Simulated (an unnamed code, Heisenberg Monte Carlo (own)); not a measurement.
## FeNi: a mean-field model with two kinds of site, by hand

Given the couplings of FeNi, at what temperature do the two kinds of site order in mean field, and which carries the larger order?

Program: the unnamed code. Level of theory: r²SCAN; plane-wave spin-polarised DFT, collinear, default PAW files, exchange couplings from one run's states. Results are calculated unless marked as measured.

### Step 1. Starting point

The structure is orthorhombic, space group Cmmm (No. 65). The conventional cell has a = 2.874 Å, b = 3.963 Å, c = 3.949 Å, α = 90.00°, β = 90.00°, γ = 90.00°. Fe has 4 Ni at 2.44 Å and 4 Fe at 2.45 Å nearest. Nearest to Ni lie 4 Fe at 2.44 Å and 4 Ni at 2.45 Å. Farther neighbours are not listed.

### Step 2. The couplings

Input file input.yaml:

```yaml
crystal:
  lattice:
    - [1.437016, -1.981312, 0.0]
    - [1.437016, 1.981312, 0.0]
    - [0.0, 0.0, 3.949288]
  atoms:
    - { symbol: Fe, position: [0.0, 0.0, 0.0], spin: 2.9 }
    - { symbol: Ni, position: [0.5, 0.5, 0.5], spin: 0.8 }
magnetization:
  spin_polarized: true
kpoints:
  mp_grid: { grid: [16, 16, 10] }
  band_path:
    path:
      - [0.0, 0.0, 0.0]
      - [-0.5, 0.5, 0.0]
      - [-0.3815096059, 0.6184903941, 0.0]
      - [0.3815096059, 0.3815096059, 0.0]
      - [0.0, 0.0, 0.0]
      - [0.0, 0.0, 0.5]
      - [0.3815096059, 0.3815096059, 0.5]
    npoints: 11
hamiltonian:
  xc: r2scan
scf:
  occupations: { method: fermi_dirac, width: 0.1 }
  lower_state_search: "off"
output:
  write_bands: true
  eigenstates:
    nscf_kmesh: { grid: [16, 16, 10] }
    top_band: c34
    exchange_couplings: { magnetic: [{ species: Fe }, { species: Ni }] }
checkpoint:
  read: ground.run
```

Run with:

```bash
$ dft run input.yaml --threads 2 --pin off --max-ram 5120MiB --backend cpu --events-out ev --progress --plain --runs-dir out
```

Numbers of over 12 decimals in the logs are rounded to 6 here.

The program printed:

```text
[...]
k-point 0 ↑: bands = [... 13 lower, 15.1200, 15.8984, 16.0983, 16.6818, 16.6963, 17.4700, 18.4155, 24.8826, ... 2 higher]
  k-point 1 ↑: bands = [... 13 lower, 15.0959, 15.8982, 16.0704, 16.6772, 16.6804, 17.3980, 17.9229, 25.5777, ... 2 higher]
  k-point 2 ↑: bands = [... 13 lower, 15.1136, 15.8978, 15.9897, 16.6028, 16.6650, 16.9300, 17.1949, 27.2431, ... 2 higher]
  k-point 437 ↓: bands = [... 13 lower, 17.4628, 18.3269, 18.9638, 19.5193, 21.1135, 23.5301, 24.3142, 25.7164, ... 2 higher]
[key lines of the parts left out:]
SCF converged after 2 iterations
Magnetization: 3.5652 μB (18.7826 up, 15.2174 down)
Free energy (F): -10331.254292 eV
Fermi energy:    18.346629 eV
```

The job ended after 49 min (2 threads of Arm Neoverse V1, shared host; peak memory 1.7 GiB; 1.6 h of CPU time).

This run about the ferromagnetic state, at constrained moments, gave the couplings below, with E = −Σ J_ij e_i·e_j over ordered pairs of unit vectors. The magnetic atoms fall into two kinds: Fe(A) (Fe1) and Ni(B) (Ni2). For one atom of each kind the table lists the shells whose term z × |J| reaches 5 % of the larger total from either end (a cut chosen so that the result stays within 4 % of the full sum); s is +1 for parallel and −1 for opposed moments in this state.

| from | to | distance (Å) | z | s | J (meV) | z s J (meV) |
| --- | --- | --- | --- | --- | --- | --- |
| Fe(A) | Fe(A) | 2.45 | 4 | +1 | 36.5 | 146 |
| Fe(A) | Fe(A) | 2.87 | 2 | +1 | 12.3 | 24.6 |
| Fe(A) | Fe(A) | 4.65 | 8 | +1 | 2.86 | 22.9 |
| Fe(A) | Fe(A) | 4.88 | 4 | +1 | -4.39 | -17.6 |
| Fe(A) | Fe(A) | 4.90 | 4 | +1 | -5.26 | -21.0 |
| Fe(A) | Ni(B) | 2.44 | 4 | +1 | 24.3 | 97.2 |
| Fe(A) | Ni(B) | 2.80 | 4 | +1 | 4.32 | 17.3 |
| Fe(A) | Ni(B) | 4.65 | 8 | +1 | 1.91 | 15.3 |
| Ni(B) | Fe(A) | 2.44 | 4 | +1 | 24.3 | 97.2 |
| Ni(B) | Fe(A) | 2.80 | 4 | +1 | 4.32 | 17.3 |
| Ni(B) | Fe(A) | 4.65 | 8 | +1 | 1.91 | 15.3 |
| Ni(B) | Ni(B) | 2.45 | 4 | +1 | 3.77 | 15.1 |

### Step 3. The molecular fields

Let m_A and m_B be the thermal means along each atom's own direction. Each pair counts twice, so an atom of kind a feels h_a = 2 Σ_b M_ab m_b, with M_ab the sum of z s J from a to the atoms of kind b. For classical unit spins m_a ≈ h_a/(3 k_BT) near the transition, so order sets in where k_BT = (2/3) λ, with λ the largest eigenvalue of M.

| M (meV) | to Fe(A) | to Ni(B) |
| --- | --- | --- |
| from Fe(A) | 154.9 | 129.8 |
| from Ni(B) | 129.8 | 15.08 |

λ = (M_AA + M_BB)/2 + √[((M_AA − M_BB)/2)² + M_AB M_BA] = 84.98 + √[(69.90)² + 16838] = 232 meV, so T = 2 × 232.4 / (3 × 0.08617) = 1798 K. The program, with all shells, gives 1795 K.

### Step 4. Outcome

```yaml
largest_eigenvalue_of_m: 232 meV
mean_field_temperature_by_hand: 1798 K
mean_field_temperature_of_the_program: 1795 K
```

In words: The 2 × 2 matrix gives a mean-field temperature of 1798 K, 0.16 % from the program's value. The eigenvector has m_B/m_A = 0.60: just below the transition Fe(A) carries the larger order. With fluctuations the other estimates are 1267 K by Tyablikov, 1253 K by Monte Carlo (own code), smoothed heat-capacity peak and 1411 K by its susceptibility peak.

To bear in mind: On simple test lattices, Monte Carlo cells of this size put the heat-capacity peak about 5 % under the transition. This exercise is set only for crystals whose listed pairs give the program's mean-field value within 4 %, so that agreement is no test of the method. Temperatures are for classical spins of fixed length. Moments collapsed or turned in other starts, so a Heisenberg model is a rough guide here. The cell is a computed entry of a database, at its computed volume; whether it is the phase that this substance takes at low temperature was not checked, so the results belong to this structure alone. The program's own search for lower states was off in the run that this rests on.

[Logs and program files are shortened in this print: banners, set-up blocks, solver, clock and traceback lines can be left out without a mark of their own.]

[Logs are printed without paths, hosts, clocks, repeated set-up lines and the standing remarks that a program may print on its own settings, such as how far it seeks lower states.]

[Hosts, paths, dates, database ids (printed as entryN), source tags and the programs' standing remarks are cut or masked in the printed files.]

[Where a cell is said to come from a database of computed structures, the database is the Materials Project.]
